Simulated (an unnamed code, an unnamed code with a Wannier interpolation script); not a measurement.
**CaTiO3 (I4/mcm): what limits a Wannier interpolation of GW**

Wanted: errors and cost of interpolated bands of CaTiO3 (I4/mcm) under coarser or faulty settings.

Method: maximally localised Wannier functions, LDA, plane waves, PAW, in the unnamed code.

Report form: the programs' logs are mostly left out.

**1. The starting structure**

The structure is tetragonal, space group I4/mcm (No. 140). Conventional cell: a = 5.498 Å, b = 5.498 Å, c = 7.783 Å, α = 90.00°, β = 90.00°, γ = 90.00°. Nearest to Ca lie 12 O at 2.63 to 2.87 Å. Ti has 6 O at 1.95 Å nearest. Nearest to O lie 2 Ti at 1.95 Å and 4 Ca at 2.75 Å. O has 2 Ti at 1.95 Å and 4 Ca at 2.63 to 2.87 Å nearest. Farther neighbours and most contacts between anions are not listed.

The cell and positions come from the Crystallography Open Database and are kept as given unless a step says otherwise. The default PAW set here is soft_2. Its files were made with PBE.

**2. Wannier model on 8×8×8**

The input, input.yaml:

```yaml
crystal:
  lattice:
    - [-2.7492, 2.7492, 3.8914]
    - [2.7492, -2.7492, 3.8914]
    - [2.7492, 2.7492, -3.8914]
  atoms:
    - { symbol: Ca, position: [0.75, 0.25, 0.5] }
    - { symbol: Ca, position: [0.25, 0.75, 0.5] }
    - { symbol: Ti, position: [0.0, 0.0, 0.0] }
    - { symbol: Ti, position: [0.5, 0.5, 0.0] }
    - { symbol: O, position: [0.25, 0.25, 0.0] }
    - { symbol: O, position: [0.75, 0.75, 0.0] }
    - { symbol: O, position: [0.7284, 0.2284, 0.9568] }
    - { symbol: O, position: [0.2284, 0.2716, 0.5] }
    - { symbol: O, position: [0.2716, 0.7716, 0.0432] }
    - { symbol: O, position: [0.7716, 0.7284, 0.5] }
kpoints:
  mp_grid: { grid: [4, 4, 4] }
hamiltonian:
  xc: lda
scf:
  occupations: { method: fixed }
  n_extra_bands: 62
output:
  wannier:
    kmesh: [8, 8, 8]
    projections: [{ species: O, l: p, shell: 2 }, { species: Ti, l: d, shell: 3 }]
    minimise: true
    write_hr: true
    seedname: w
    conv_tol: 1.0e-07
    max_iter: 4000
    disentanglement:
      window: [3.62, 16.34]
      frozen_window: [3.62, 13.34]
      conv_tol: 1.0e-08
```

The run is started by

```console
$ dft run input.yaml --threads 3 --pin off --max-ram 92160MiB --backend cuda --events-out ev --progress --plain --runs-dir out --devices 1 --max-vram 13GiB
```

It took 25 s on 1 × NVIDIA H100 80GB HBM3 (shared by 6 runs) with 3 threads of AMD EPYC 7R13 (Zen 3), shared host; peak memory 2.1 GiB.

The run ended with an error after its SCF cycle had converged; no result of it is taken.

**3. Wannier model on 8×8×8**

Localised functions give a small Hamiltonian that interpolates between mesh points at no cost.

input.yaml: that of step 2 with these lines changed.

```diff
@@ -33,3 +33,3 @@
     disentanglement:
-      window: [3.62, 16.34]
+      window: [3.62, 17.49]
       frozen_window: [3.62, 13.34]
```

Run time: 34 s. Hardware: 1 × NVIDIA H100 80GB HBM3 (shared by 6 runs) with 3 threads; peak memory 2.1 GiB; 39 s of CPU time.

Numbers from this step:

* gauge-invariant spread: 25.80 Å²
* diagonal spread: 1.94e-4 Å²
* off-diagonal spread: 0.5635 Å²
* total spread: 26.37 Å²
* least projectability: 0.2127
* localisation steps: 40
* disentanglement steps: 135
* r.m.s. interpolation error: 3.09e-4 eV
* r.m.s. error near the gap: 3.61e-4 eV

Near the gap the model misses directly solved bands by 0.4 meV r.m.s. and by 6 meV at most in the window tested. This tests the starting bands, not the corrections carried with them.

Frozen up to 4.76 eV; above it the model need not follow the bands. The electronic bands at the labelled points (eV, zero at the valence-band top):

| point | band 37 | band 38 | band 39 | band 40 | band 41 | band 42 | band 43 | band 44 |
| --- | --- | --- | --- | --- | --- | --- | --- | --- |
| Γ | -0.41 | -0.13 | 0.00 | 0.00 | 1.86 | 1.86 | 1.86 | 4.11 |
| halfway | -0.67 | -0.62 | -0.61 | -0.02 | 1.93 | 2.90 | 2.92 | 3.96 |
| X | -1.69 | -0.71 | -0.69 | -0.06 | 2.01 | 3.73 | 3.74 | 3.75 |
| halfway | -1.35 | -1.07 | -0.91 | -0.19 | 2.33 | 3.58 | 3.74 | 3.74 |
| P | -1.30 | -1.30 | -0.64 | -0.64 | 2.99 | 2.99 | 3.74 | 3.74 |
| halfway | -1.14 | -1.14 | -0.63 | -0.63 | 3.08 | 3.08 | 3.58 | 3.58 |
| N | -0.86 | -0.86 | -0.59 | -0.59 | 3.29 | 3.29 | 3.36 | 3.36 |
| halfway | -0.80 | -0.38 | -0.38 | -0.20 | 2.37 | 2.47 | 2.48 | 4.06 |
| Γ | -0.41 | -0.13 | 0.00 | 0.00 | 1.86 | 1.86 | 1.86 | 4.11 |
| halfway | -0.66 | -0.57 | -0.57 | -0.12 | 1.95 | 2.91 | 2.91 | 4.04 |
| M | -1.70 | -0.66 | -0.66 | -0.12 | 2.04 | 3.70 | 3.70 | 3.89 |
| halfway | -1.62 | -0.89 | -0.76 | -0.17 | 2.20 | 3.65 | 3.66 | 3.87 |
| S | -1.44 | -1.20 | -0.93 | -0.31 | 2.58 | 3.48 | 3.54 | 3.83 |
| jump to S0 | -1.44 | -1.20 | -0.93 | -0.31 | 2.58 | 3.48 | 3.54 | 3.83 |
| halfway | -0.85 | -0.60 | -0.52 | -0.25 | 2.49 | 2.63 | 2.85 | 3.82 |
| Γ | -0.41 | -0.13 | 0.00 | 0.00 | 1.86 | 1.86 | 1.86 | 4.11 |
| jump to X | -1.69 | -0.71 | -0.69 | -0.06 | 2.01 | 3.73 | 3.74 | 3.75 |
| halfway | -1.33 | -1.04 | -0.92 | -0.19 | 2.32 | 3.55 | 3.74 | 3.74 |
| R | -1.30 | -1.27 | -0.64 | -0.63 | 2.96 | 3.00 | 3.71 | 3.82 |
| jump to G | -1.30 | -1.27 | -0.64 | -0.63 | 2.96 | 3.00 | 3.71 | 3.82 |
| halfway | -1.35 | -1.02 | -0.88 | -0.23 | 2.35 | 3.52 | 3.69 | 3.84 |
| M | -1.70 | -0.66 | -0.66 | -0.12 | 2.04 | 3.70 | 3.70 | 3.89 |

The same for Kohn-Sham, solved directly:

| point | band 37 | band 38 | band 39 | band 40 | band 41 | band 42 | band 43 | band 44 |
| --- | --- | --- | --- | --- | --- | --- | --- | --- |
| Γ | -0.41 | -0.13 | 0.00 | 0.00 | 1.86 | 1.86 | 1.86 | 4.11 |
| X | -1.69 | -0.71 | -0.69 | -0.06 | 2.01 | 3.73 | 3.74 | 3.75 |
| P | -1.30 | -1.30 | -0.64 | -0.64 | 2.99 | 2.99 | 3.74 | 3.74 |
| N | -0.86 | -0.86 | -0.59 | -0.59 | 3.29 | 3.29 | 3.36 | 3.36 |
| Γ | -0.41 | -0.13 | 0.00 | 0.00 | 1.86 | 1.86 | 1.86 | 4.11 |
| M | -1.70 | -0.66 | -0.66 | -0.12 | 2.04 | 3.70 | 3.70 | 3.89 |
| S | -1.44 | -1.20 | -0.93 | -0.31 | 2.58 | 3.48 | 3.54 | 3.83 |
| S0 | -1.44 | -1.20 | -0.93 | -0.31 | 2.58 | 3.48 | 3.54 | 3.83 |
| Γ | -0.41 | -0.13 | 0.00 | 0.00 | 1.86 | 1.86 | 1.86 | 4.11 |
| X | -1.69 | -0.71 | -0.69 | -0.06 | 2.01 | 3.73 | 3.74 | 3.75 |
| R | -1.30 | -1.27 | -0.64 | -0.63 | 2.96 | 3.00 | 3.71 | 3.82 |
| G | -1.30 | -1.27 | -0.64 | -0.63 | 2.96 | 3.00 | 3.71 | 3.82 |
| M | -1.70 | -0.66 | -0.66 | -0.12 | 2.04 | 3.70 | 3.70 | 3.89 |

**4. Wannier model on 4×4×4**

input.yaml: that of step 3 with these lines changed.

```diff
@@ -25,3 +25,3 @@
   wannier:
-    kmesh: [8, 8, 8]
+    kmesh: [4, 4, 4]
     projections: [{ species: O, l: p, shell: 2 }, { species: Ti, l: d, shell: 3 }]
```

Elapsed: 14 s, on 1 × NVIDIA H100 80GB HBM3 (shared by 6 runs) with 3 threads; peak memory 1.1 GiB.

Numbers from this step:

| Property | Result |
| --- | --- |
| gauge-invariant spread | 24.47 Å² |
| diagonal spread | 1.71e-4 Å² |
| off-diagonal spread | 0.5795 Å² |
| total spread | 25.05 Å² |
| least projectability | 0.2127 |
| localisation steps | 37 |
| disentanglement steps | 46 |
| r.m.s. interpolation error | 7.43e-4 eV |
| r.m.s. error near the gap | 8.71e-4 eV |

Near the gap the model misses directly solved bands by 0.9 meV r.m.s. and by 10 meV at most in the window tested. This tests the starting bands, not the corrections carried with them.

Frozen up to 4.76 eV; above it the model need not follow the bands. The electronic bands at the labelled points (eV, zero at the valence-band top; v1 is the highest filled band, c1 the lowest empty one):

| point | v4 | v3 | v2 | v1 | c1 | c2 | c3 | c4 |
| --- | --- | --- | --- | --- | --- | --- | --- | --- |
| Γ | -0.41 | -0.13 | 0.00 | 0.00 | 1.86 | 1.86 | 1.86 | 4.11 |
| halfway | -0.67 | -0.62 | -0.61 | -0.02 | 1.93 | 2.90 | 2.92 | 3.96 |
| X | -1.69 | -0.71 | -0.69 | -0.06 | 2.01 | 3.73 | 3.74 | 3.75 |
| halfway | -1.35 | -1.07 | -0.91 | -0.19 | 2.33 | 3.58 | 3.74 | 3.74 |
| P | -1.30 | -1.30 | -0.64 | -0.64 | 2.99 | 2.99 | 3.74 | 3.74 |
| halfway | -1.14 | -1.14 | -0.63 | -0.63 | 3.08 | 3.08 | 3.58 | 3.58 |
| N | -0.86 | -0.86 | -0.59 | -0.59 | 3.29 | 3.29 | 3.36 | 3.36 |
| halfway | -0.80 | -0.38 | -0.38 | -0.20 | 2.37 | 2.47 | 2.48 | 4.06 |
| Γ | -0.41 | -0.13 | 0.00 | 0.00 | 1.86 | 1.86 | 1.86 | 4.11 |
| halfway | -0.66 | -0.57 | -0.57 | -0.12 | 1.95 | 2.91 | 2.91 | 4.04 |
| M | -1.70 | -0.66 | -0.66 | -0.12 | 2.04 | 3.70 | 3.70 | 3.89 |
| halfway | -1.61 | -0.89 | -0.76 | -0.17 | 2.20 | 3.65 | 3.66 | 3.87 |
| S | -1.44 | -1.20 | -0.93 | -0.31 | 2.58 | 3.48 | 3.54 | 3.83 |
| jump to S0 | -1.44 | -1.20 | -0.93 | -0.31 | 2.58 | 3.48 | 3.54 | 3.83 |
| halfway | -0.85 | -0.59 | -0.52 | -0.25 | 2.49 | 2.63 | 2.86 | 3.82 |
| Γ | -0.41 | -0.13 | 0.00 | 0.00 | 1.86 | 1.86 | 1.86 | 4.11 |
| jump to X | -1.69 | -0.71 | -0.69 | -0.06 | 2.01 | 3.73 | 3.74 | 3.75 |
| halfway | -1.33 | -1.04 | -0.92 | -0.19 | 2.32 | 3.55 | 3.74 | 3.74 |
| R | -1.30 | -1.27 | -0.64 | -0.63 | 2.96 | 3.00 | 3.71 | 3.82 |
| jump to G | -1.30 | -1.27 | -0.64 | -0.63 | 2.96 | 3.00 | 3.71 | 3.82 |
| halfway | -1.35 | -1.02 | -0.88 | -0.23 | 2.35 | 3.52 | 3.69 | 3.84 |
| M | -1.70 | -0.66 | -0.66 | -0.12 | 2.04 | 3.70 | 3.70 | 3.89 |

The same for Kohn-Sham, solved directly:

| point | v4 | v3 | v2 | v1 | c1 | c2 | c3 | c4 |
| --- | --- | --- | --- | --- | --- | --- | --- | --- |
| Γ | -0.41 | -0.13 | 0.00 | 0.00 | 1.86 | 1.86 | 1.86 | 4.11 |
| X | -1.69 | -0.71 | -0.69 | -0.06 | 2.01 | 3.73 | 3.74 | 3.75 |
| P | -1.30 | -1.30 | -0.64 | -0.64 | 2.99 | 2.99 | 3.74 | 3.74 |
| N | -0.86 | -0.86 | -0.59 | -0.59 | 3.29 | 3.29 | 3.36 | 3.36 |
| Γ | -0.41 | -0.13 | 0.00 | 0.00 | 1.86 | 1.86 | 1.86 | 4.11 |
| M | -1.70 | -0.66 | -0.66 | -0.12 | 2.04 | 3.70 | 3.70 | 3.89 |
| S | -1.44 | -1.20 | -0.93 | -0.31 | 2.58 | 3.48 | 3.54 | 3.83 |
| S0 | -1.44 | -1.20 | -0.93 | -0.31 | 2.58 | 3.48 | 3.54 | 3.83 |
| Γ | -0.41 | -0.13 | 0.00 | 0.00 | 1.86 | 1.86 | 1.86 | 4.11 |
| X | -1.69 | -0.71 | -0.69 | -0.06 | 2.01 | 3.73 | 3.74 | 3.75 |
| R | -1.30 | -1.27 | -0.64 | -0.63 | 2.96 | 3.00 | 3.71 | 3.82 |
| G | -1.30 | -1.27 | -0.64 | -0.63 | 2.96 | 3.00 | 3.71 | 3.82 |
| M | -1.70 | -0.66 | -0.66 | -0.12 | 2.04 | 3.70 | 3.70 | 3.89 |

**5. A faulty Wannier input**

input.yaml: that of step 4 with these lines changed.

```diff
@@ -26,3 +26,3 @@
     kmesh: [4, 4, 4]
-    projections: [{ species: O, l: p, shell: 2 }, { species: Ti, l: d, shell: 3 }]
+    projections: [{ species: Ti, l: d, shell: 3 }]
     minimise: true
```

It took 7.4 s on 1 × NVIDIA H100 80GB HBM3 (shared by 6 runs) with 3 threads; peak memory 1.1 GiB.

The run ended with an error after its SCF cycle had converged; no result of it is taken.

The fault put into this input: trial orbitals that do not span the target bands.

**6. G0W0: 4×4×4 mesh, 490 empty bands, screening to 150 eV**

G0W0 replaces the xc potential by the self-energy, built once from these orbitals. Only a window of levels is corrected, while the sums run over the empty bands that the input names.

This step: G0W0 on LDA, plane waves, PAW.

input.yaml, the sections that differ from step 5:

```yaml
scf:
  occupations: { method: fixed }
gw:
  n_empty_bands: 490
  ecut_chi: 150.0
  qp_bands: [v18, c9]
  screening: { model: contour_deformation }
# crystal, kpoints, hamiltonian: as in step 5
# output: removed
```

The job ended after 38 s (1 × NVIDIA H100 80GB HBM3 (shared by 6 runs) with 3 threads; peak memory 1.7 GiB).

The G0W0 gap on the mesh is 3.563 eV.

**7. G0W0: 2×2×2 mesh, 490 empty bands, screening to 150 eV**

input.yaml: that of step 6 with these lines changed.

```diff
@@ -17,3 +17,3 @@
 kpoints:
-  mp_grid: { grid: [4, 4, 4] }
+  mp_grid: { grid: [2, 2, 2] }
 hamiltonian:
```

Wall time 12 s (1 × NVIDIA H100 80GB HBM3 (shared by 6 runs) with 3 threads); peak memory 1.3 GiB; 11 s of CPU time.

The G0W0 gap on the mesh is 3.333 eV.

**8. G0W0: 4×4×4 mesh, 228 empty bands, screening to 90 eV, plasmon pole**

input.yaml: that of step 7 with these lines changed.

```diff
@@ -17,3 +17,3 @@
 kpoints:
-  mp_grid: { grid: [2, 2, 2] }
+  mp_grid: { grid: [4, 4, 4] }
 hamiltonian:
@@ -23,5 +23,5 @@
 gw:
-  n_empty_bands: 490
-  ecut_chi: 150.0
+  n_empty_bands: 228
+  ecut_chi: 90
   qp_bands: [v18, c9]
-  screening: { model: contour_deformation }
+  screening: { model: godby_needs }
```

The job ended after 60 s (1 × NVIDIA H100 80GB HBM3 (shared by 6 runs) with 3 threads; peak memory 1.8 GiB; 2.1 min of CPU time).

The G0W0 gap on the mesh is 3.594 eV.

**9. Interpolated results**

Times are wall times on 1 × NVIDIA H100 80GB HBM3 (shared by 6 runs) with 3 threads of AMD EPYC 7R13 (Zen 3), shared host, good to a factor of about two.

| GW mesh | empty bands | cutoff (eV) | frequency | gap on mesh (eV) | gap over zone (eV) | direct gap (eV) | valence width (eV) | GW time |
| --- | --- | --- | --- | --- | --- | --- | --- | --- |
| 4×4×4 | 490 | 150 | contour deformation | 3.563 | 3.563 | 3.563 | 4.750 | 38 s |
| 2×2×2 | 490 | 150 | contour deformation | 3.333 | 3.440 | 3.450 | 4.826 | 12 s |
| 4×4×4 | 228 | 90 | plasmon pole | 3.594 | 3.594 | 3.594 | 5.265 | 60 s |

**10. Outcome**

| Quantity | Value |
| --- | --- |
| 4×4×4 mesh, 490 empty bands, screening to 150 eV | 3.56 eV |
| 2×2×2 mesh, 490 empty bands, screening to 150 eV | 3.44 eV |
| 4×4×4 mesh, 228 empty bands, screening to 90 eV, plasmon pole | 3.59 eV |

The largest change, −0.12 eV in the gap over the zone, comes with 2×2×2 mesh, 490 empty bands, screening to 150 eV. The first run is a reference, not a converged one, and where a row moves several settings no single cause can be named. Rows on another GW mesh add that mesh's corrections to the bands of the one model. With 2×2×2 mesh, 490 empty bands, screening to 150 eV the gap over the zone moves by −0.12 eV and that on the mesh by −0.23 eV. With 4×4×4 mesh, 228 empty bands, screening to 90 eV, plasmon pole the gap over the zone moves by +0.03 eV and that on the mesh by +0.03 eV. Gaps over the zone and on the mesh differ where an edge lies off the mesh, or where a GW run starts from another density: the starting gap over the zone is 1.860 eV, on the GW meshes it is 1.860 eV and 1.743 eV.

[Paths, hosts, dates, memory and timing lines, banners, echoed tables and standing remarks are left out of the program output.]

[Logs are printed without paths, hosts, clocks, repeated set-up lines and the standing remarks that a program may print on its own settings, such as how far it seeks lower states.]

[Runs of the session that timed out or met a known fault of the program may be left out.]

[Hosts, paths, dates, database ids (printed as entryN), source tags and the programs' standing remarks are cut or masked in the printed files.]
